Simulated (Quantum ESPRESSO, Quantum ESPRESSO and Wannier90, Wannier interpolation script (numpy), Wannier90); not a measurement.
**Strain and the Hall conductivities of MnS**

How sensitive is the Hall response of MnS to the lattice?

Program: Quantum ESPRESSO and Wannier90. Level of theory: PBE with U = 4 eV on Mn, plane waves, spinors with spin–orbit coupling; Wannier interpolation. Results are calculated unless marked as measured.

## (1) The structure

Symmetry: F-43m, No. 216, cubic system. Conventional cell: a = 5.600 Å, b = 5.600 Å, c = 5.600 Å, α = 90.00°, β = 90.00°, γ = 90.00°. Nearest to Mn lie 4 S at 2.42 Å. Nearest to S lie 4 Mn at 2.42 Å. Farther neighbours and most contacts between anions are not listed.

The cell is taken from the Crystallography Open Database. 

## (2) SCF on spinors, Quantum ESPRESSO

Anomalous and spin Hall currents need spin–orbit coupling here, so the states are spinors from the start. The run fixes the density and the energy scale for the windows of the Wannier step. With the coupling on, the direction of the moments lowers the symmetry and decides which components may be finite.

Starting order: parallel moments, majority spin along (0.00, 1.00, 0.00).

Input file scf.in:

```
&control
  calculation = 'scf', prefix = 'w', outdir = './tmp', pseudo_dir = './pseudo'
/
&system
  ibrav = 0, nat = 2, ntyp = 2
  ecutwfc = 82
  occupations = 'smearing', smearing = 'fd', degauss = 0.003675
  nbnd = 31
  noncolin = .true., lspinorb = .true.
  starting_magnetization(1) = 0.450, angle1(1) = 90.0000, angle2(1) = 90.0000
/
&electrons
  conv_thr = 1e-09, mixing_beta = 0.4, mixing_mode = 'plain', electron_maxstep = 100
/
CELL_PARAMETERS angstrom
 0.00000000 2.80000000 2.80000000
 2.80000000 0.00000000 2.80000000
 2.80000000 2.80000000 0.00000000
ATOMIC_SPECIES
 Mn 1.0 Mn.upf
 S 1.0 S.upf
ATOMIC_POSITIONS crystal
 Mn 0.00000000 0.00000000 0.00000000
 S 0.25000000 0.25000000 0.25000000
K_POINTS automatic
 7 7 7 0 0 0
HUBBARD ortho-atomic
 U Mn-3d 4.0
```

Run with:

```bash
OMP_NUM_THREADS=1 mpirun -n 4 pw.x -nk 4 -in scf.in > scf.out
```

The program printed:

```text
[excerpt: banner, timings and solver notes left out]
Program PWSCF v.7.5 starts
     bravais-lattice index     =            0
     lattice parameter (alat)  =       7.4829  a.u.
     unit-cell volume          =     296.2789 (a.u.)^3
     number of atoms/cell      =            2
     number of atomic types    =            2
     number of electrons       =        21.00
     number of Kohn-Sham states=           31
[...]
Note: The following floating-point exceptions are signalling: IEEE_UNDERFLOW_FLAG IEEE_DENORMAL
Note: The following floating-point exceptions are signalling: IEEE_UNDERFLOW_FLAG IEEE_DENORMAL
Note: The following floating-point exceptions are signalling: IEEE_UNDERFLOW_FLAG IEEE_DENORMAL
Note: The following floating-point exceptions are signalling: IEEE_UNDERFLOW_FLAG IEEE_DENORMAL
Note: The following floating-point exceptions are signalling: IEEE_UNDERFLOW_FLAG IEEE_DENORMAL
[key lines of the parts left out:]
total magnetization       =    -0.00     5.00     0.00 Bohr mag/cell
!    total energy              =    -239.91235844 Ry
the Fermi energy is     7.8706 ev
convergence has been achieved in  11 iterations
```

Elapsed: 87 s, on 4 MPI ranks of Intel Xeon at 2.70GHz, shared host; 5.7 min of CPU time.

Read from the output:

| Item | Value |
| --- | --- |
| Fermi energy | 7.871 eV |
| magnetization | 0, 5, 0 μB |
| absolute magnetization | 5 μB |

The run ends ferromagnetic, in the typed pattern.

## (3) Non-self-consistent run

This interface needs every point of a uniform mesh, without symmetry, and many empty states for the outer window.

Input file nscf.in:

```
&control
  calculation = 'nscf', prefix = 'w', outdir = './tmp', pseudo_dir = './pseudo', verbosity = 'low'
/
&system
  ibrav = 0, nat = 2, ntyp = 2
  ecutwfc = 82
  occupations = 'smearing', smearing = 'fd', degauss = 0.003675
  nbnd = 40
  noncolin = .true., lspinorb = .true.
  starting_magnetization(1) = 0.450, angle1(1) = 90.0000, angle2(1) = 90.0000
  nosym = .true., noinv = .true.
/
&electrons
  conv_thr = 1e-09, mixing_beta = 0.4, mixing_mode = 'plain', electron_maxstep = 100, diago_full_acc = .true.
/
CELL_PARAMETERS angstrom
 0.00000000 2.80000000 2.80000000
 2.80000000 0.00000000 2.80000000
 2.80000000 2.80000000 0.00000000
ATOMIC_SPECIES
 Mn 1.0 Mn.upf
 S 1.0 S.upf
ATOMIC_POSITIONS crystal
 Mn 0.00000000 0.00000000 0.00000000
 S 0.25000000 0.25000000 0.25000000
K_POINTS crystal
64
 0.0000000000 0.0000000000 0.0000000000 0.01562500
 0.0000000000 0.0000000000 0.2500000000 0.01562500
 0.0000000000 0.0000000000 0.5000000000 0.01562500
 ... (the rest of the uniform mesh)
HUBBARD ortho-atomic
 U Mn-3d 4.0
```

Run with:

```bash
OMP_NUM_THREADS=1 mpirun -n 4 pw.x -nk 4 -in nscf.in > nscf.out
```

The program printed:

```text
[excerpt: banner, timings and solver notes left out]
[banner, memory and clock lines left out]
     bravais-lattice index     =            0
     lattice parameter (alat)  =       7.4829  a.u.
     unit-cell volume          =     296.2789 (a.u.)^3
     number of atoms/cell      =            2
     number of atomic types    =            2
     number of electrons       =        21.00
     number of Kohn-Sham states=           40
     kinetic-energy cutoff     =      82.0000  Ry
     charge density cutoff     =     328.0000  Ry
[...]
Note: The following floating-point exceptions are signalling: IEEE_UNDERFLOW_FLAG IEEE_DENORMAL
Note: The following floating-point exceptions are signalling: IEEE_UNDERFLOW_FLAG IEEE_DENORMAL
Note: The following floating-point exceptions are signalling: IEEE_UNDERFLOW_FLAG IEEE_DENORMAL
Note: The following floating-point exceptions are signalling: IEEE_UNDERFLOW_FLAG IEEE_DENORMAL
Note: The following floating-point exceptions are signalling: IEEE_UNDERFLOW_FLAG IEEE_DENORMAL
Note: The following floating-point exceptions are signalling: IEEE_UNDERFLOW_FLAG IEEE_DENORMAL
[key lines of the parts left out:]
the Fermi energy is     7.8667 ev
```

Wall time 80 s (4 MPI ranks).

## (4) Overlaps, projections and spin matrices

Overlaps between neighbouring points give spreads and the position operator; the spin matrices serve the spin current.

Input file pw2wan.in:

```
&inputpp
  outdir = './tmp', prefix = 'w', seedname = 'w'
  write_mmn = .true., write_amn = .true., write_spn = .true., spn_formatted = .true.
/
```

Run with:

```bash
OMP_NUM_THREADS=1 mpirun -n 4 pw2wannier90.x -in pw2wan.in > pw2wannier90.out
```

The program printed:

```text
[excerpt: banner, timings and solver notes left out]
[banner, memory and clock lines left out]
     Reading nscf_save data
     ./tmp/w.save/
     IMPORTANT: XC functional enforced from input :
     Exchange-correlation= PBE
                           (   1   4   3   4   0   0   0)
     Any further DFT definition will be discarded
     Please, verify this is what you really want
     Reading collected, re-writing distributed wavefunctions
      Spin CASE ( non-collinear )
  Wannier mode is: standalone
  -----------------
  *** Reading nnkp
  -----------------
[...]
0.000000    0.000000    0.000000  2  1  1    1.000000
[... cut ...]
  *** Compute  A projections
  Number of local k points =       64
  AMN calculated
  ---------------
  *** Compute  M
  ---------------
  Number of local k points =       64
  MMN calculated
  ------------------
  *** Compute  Spin
  ------------------
  Number of local k points =       64
  SPIN calculated
  *** Orbital terms are not computed
  *** SHC terms are not computed
  ----------------
  *** Write bands
  ----------------
  *** Plot info is not printed
  *** Parity info is not printed
  ------------
  *** Stop pp
  ------------
     Internal routines:
     Internal routines:
```

Elapsed: 17 s, on 4 MPI ranks; 68 s of CPU time.

## (5) Wannier90

The subspace is chosen for smoothness across the zone with the frozen states kept; with no localisation steps the functions are the projections of the trial orbitals on that subspace.

Input file w.win:

```
num_wann = 20
num_bands = 32
exclude_bands = 1-8
dis_win_max = 19.31
dis_froz_max = 11.44
dis_num_iter = 100
dis_conv_tol = 1e-7
dis_mix_ratio = 0.8
num_iter = 0
conv_tol = 1e-6
conv_window = 4
num_print_cycles = 50
guiding_centres = true
spinors = true
spn_formatted = true
write_u_matrices = true
begin projections
f=0.000000,0.000000,0.000000:s;d
f=0.250000,0.250000,0.250000:s;p
end projections
begin unit_cell_cart
ang
 0.00000000 2.80000000 2.80000000
 2.80000000 0.00000000 2.80000000
 2.80000000 2.80000000 0.00000000
end unit_cell_cart
begin atoms_frac
Mn 0.00000000 0.00000000 0.00000000
S 0.25000000 0.25000000 0.25000000
end atoms_frac
mp_grid = 4 4 4
begin kpoints
 0.0000000000 0.0000000000 0.0000000000
 0.0000000000 0.0000000000 0.2500000000
 0.0000000000 0.0000000000 0.5000000000
 ... (the rest of the uniform mesh)
end kpoints
```

Run with:

```bash
OMP_NUM_THREADS=1 mpirun -n 4 wannier90.x w > wannier90.out
```

The program printed:

```text
[excerpt: banners, tables of k-points and intermediate centres left out]
                                    SYSTEM
                                    ------
                              Lattice Vectors (Ang)
                    a_1     0.000000   2.800000   2.800000
                    a_2     2.800000   0.000000   2.800000
                    a_3     2.800000   2.800000   0.000000
                   Unit Cell Volume:      43.90400  (Ang^3)
                        Reciprocal-Space Vectors (Ang^-1)
                    b_1    -1.121997   1.121997   1.121997
[...]
 All done: wannier90 exiting
```

Wannier90's subspace iteration was stopped at its cap, which is common practice; the check of the interpolation is the first test of the model.

Numbers from this step:

* gauge-invariant spread: 23.30 Å²
* diagonal spread: 6.353 Å²
* off-diagonal spread: 12.54 Å²
* total spread: 42.19 Å²

Interpolated by postw90 (geninterp) along a path through the zone, the model misses the run's bands near the Fermi energy by 88 meV r.m.s. (427 meV at most).

## (6) Berry-phase sums

Now the model is summed over the zone. Several meshes show the convergence; the finer ones use the symmetry of the state to skip equivalent points.

A script takes Wannier90's subspace and gauge as they are, with no iterations of its own, and reads the exact spin matrices. Pairs of states closer than 0.02 eV are damped in the spin and orbital sums (the key broadening serves the optics alone). Meshes are rounded to multiples of the Wannier mesh, and the results are averaged over the point group, which imposes its zeros and equalities. Vectors are given as (σ_yz, σ_zx, σ_xy). The axis is that of the majority spin, which the programs print as a positive magnetization (up less down electrons); the magnetic moment of electrons points against their spin, so papers that count along it give the other sign.

Input file berry.in:

```
seed = w
model = wannier90
reduce_mesh = true
fermi_energy = 7.85202
temperature = 300
threads = 4
moments = 0.000 4.360 0.000  0.000 0.052 0.000
meshes = 32 32 32  64 64 64  96 96 96
outer_window = -6.41 19.31
frozen_window = -6.41 11.44
broadening = 0.2
plane = -0.5 -0.5 -0.0  1 0 0  0 1 0
plane_points = 61
filled_bands = 13
```

Run with:

```bash
python berry.py berry.in
```

The program printed:

```text
Wannier interpolation of Berry-phase quantities

 bands 32, functions 20, k-points 64 (4 4 4), neighbours 8
 states in the outer window: 27 to 31; frozen: 17 to 19
 subspace: Omega_I = 23.2966 A^2 [...]; least singular value of the projections 9.86e-11; [...]; share on the trial orbitals 0.9424
 total spread 42.1909 A^2
   n      centre (A)                     spread (A^2)
   1   -0.1353    0.0016   -0.0082    12.5014
   2   -0.0222    0.0010    0.0065     4.6808
   3    0.0002    0.0000   -0.0001     0.9126
   4   -0.0001    0.0000   -0.0001     0.8881
   5    0.0000    0.0000    0.0000     0.9425
   6    0.0000    0.0000    0.0000     0.9454
[...]
sums are averaged over 8 operations of the point group (4 with time reversal)
 model ready after 0 s

 anomalous Hall conductivity at the Fermi level (S/cm)
   mesh            T = 0: yz          zx          xy    |  T: yz          zx          xy       seconds   points summed
   32   32   32          0.0         0.0         0.0  |         0.0         0.0         0.0       8.9     32768
   64   64   64          0.0         0.8         0.0  |         0.0         0.8         0.0      10.3     37696
   96   96   96          0.0         1.5         0.0  |         0.0         1.5         0.0      32.5    121024
 mesh 32 32 32: spin Hall z:xy x:yz y:zx      -1.8      -1.5      27.7; orbital    -143.5    -146.5    -145.7; Nernst   0.000   0.000   0.000
 mesh 64 64 64: spin Hall z:xy x:yz y:zx      -2.3      -2.2      27.1; orbital    -145.9    -148.2    -145.7; Nernst   0.000   0.000   0.000
 mesh 96 96 96: spin Hall z:xy x:yz y:zx      -2.3      -2.2      26.9; orbital    -145.8    -148.1    -145.6; Nernst   0.000   0.000   0.000
 largest part removed by the averaging on the shifted mesh 32 32 32 (noise of model and mesh): ahc 0, shc 2, ohc 6

 at the Fermi level, T = 300 K: states below 13.000, density of states 0.000 /eV a cell
[...]
plasma energies xx yy zz (eV):    0.000    0.000    0.000
 spin moment of the model (muB):    0.000    4.999    0.000
 orbital moment about the atoms (muB):   0.0000   0.0055   0.0000
 spin Hall conductivity ((hbar/e) S/cm); rows current, columns field
   x         0.0        0.0        0.0
             0.0        0.0       -2.2
             0.0        2.3        0.0
   y         0.0        0.0      -26.9
             0.0        0.0        0.0
            26.9        0.0        0.0
   z         0.0       -2.3        0.0
             2.2        0.0        0.0
             0.0        0.0        0.0
 orbital (atom-centred) Hall conductivity ((hbar/e) S/cm); rows current, columns field
   x         0.0        0.0        0.0
             0.0        0.0     -148.1
             0.0      145.8        0.0
   y         0.0        0.0      145.6
             0.0        0.0        0.0
          -145.6        0.0        0.0
   z         0.0     -145.8        0.0
           148.1        0.0        0.0
             0.0        0.0        0.0
[...]
curvature map on 61 x 61 points: largest |Omega| x y z (A^2)        0.9        2.5        1.2

 hybrid Wannier centres of the lowest 13 bands of the model
   normal  place   least direct gap (eV)   Chern number
   b1      0.0          1.311                  0
   b1      0.5          3.521                  0
   b2      0.0          1.311                  0
   b2      0.5          3.541                  0
   b3      0.0          1.311                  0
   b3      0.5          3.526                  0

 done after 58 s
```

Wall time 58 s (4 threads); peak memory 0.15 GiB.

The model misses the run's bands near the Fermi energy by more than 50 meV r.m.s. or 400 meV, so its sums are not taken as properties.

Numbers from this step:

| Property | Result |
| --- | --- |
| least singular value of the projections | 9.86e-11 |
| miss along the path near the Fermi energy, r.m.s. | 0.0882 eV |
| miss along the path near the Fermi energy, largest | 0.427 eV |

## (7) The state with spin–orbit coupling, Quantum ESPRESSO

The cell is changed (axial strain +0.080, counted from the unstrained cell), and the chain is run anew.

Starting order: parallel moments, majority spin along (0.00, 1.00, 0.00).

The cell differs from the one that the last finished run ended in (a 3.960 → 4.050 Å, b 3.960 → 3.810 Å, c 3.960 → 4.050 Å, α 60.0 → 61.9°, β 60.0 → 56.1°, γ 60.0 → 61.9°).

scf.in: that of step 2 with these lines changed.

```diff
@@ -15,5 +15,5 @@
 CELL_PARAMETERS angstrom
- 0.00000000 2.80000000 2.80000000
- 2.80000000 0.00000000 2.80000000
- 2.80000000 2.80000000 0.00000000
+ 0.00000000 3.02400000 2.69430126
+ 2.69430126 0.00000000 2.69430126
+ 2.69430126 3.02400000 0.00000000
 ATOMIC_SPECIES
```

Run with:

```bash
OMP_NUM_THREADS=1 mpirun -n 4 pw.x -nk 4 -in scf.in > scf.out
```

The program printed:

```text
[excerpt: banner, timings and solver notes left out]
[banner, memory and clock lines left out]
     bravais-lattice index     =            0
     lattice parameter (alat)  =       7.6537  a.u.
     unit-cell volume          =     296.2789 (a.u.)^3
     number of atoms/cell      =            2
     number of atomic types    =            2
     number of electrons       =        21.00
[...]
Note: The following floating-point exceptions are signalling: IEEE_UNDERFLOW_FLAG IEEE_DENORMAL
Note: The following floating-point exceptions are signalling: IEEE_UNDERFLOW_FLAG IEEE_DENORMAL
Note: The following floating-point exceptions are signalling: IEEE_UNDERFLOW_FLAG IEEE_DENORMAL
Note: The following floating-point exceptions are signalling: IEEE_UNDERFLOW_FLAG IEEE_DENORMAL
Note: The following floating-point exceptions are signalling: IEEE_UNDERFLOW_FLAG IEEE_DENORMAL
[key lines of the parts left out:]
total magnetization       =    -0.00     5.00     0.00 Bohr mag/cell
!    total energy              =    -239.91071844 Ry
the Fermi energy is     7.8964 ev
convergence has been achieved in  12 iterations
```

It took 88 s on 4 MPI ranks.

Numbers from this step:

- Fermi energy: 7.896 eV
- magnetization: 0, 5, 0 μB
- absolute magnetization: 5 μB

The run ends ferromagnetic, in the typed pattern.

(Part 1 of 2 ends here.)

[Logs and program files are shortened in this print: banners, set-up blocks, solver, clock and traceback lines can be left out without a mark of their own.]

[Logs are printed without paths, hosts, clocks, repeated set-up lines and the standing remarks that a program may print on its own settings, such as how far it seeks lower states.]

[Hosts, paths, dates, database ids (printed as entryN), source tags and the programs' standing remarks are cut or masked in the printed files.]

[Where a cell is said to come from a database of computed structures, the database is the Materials Project.]

[Lattice constants of own cells that a recipe calls measured were typed without a cited source.]
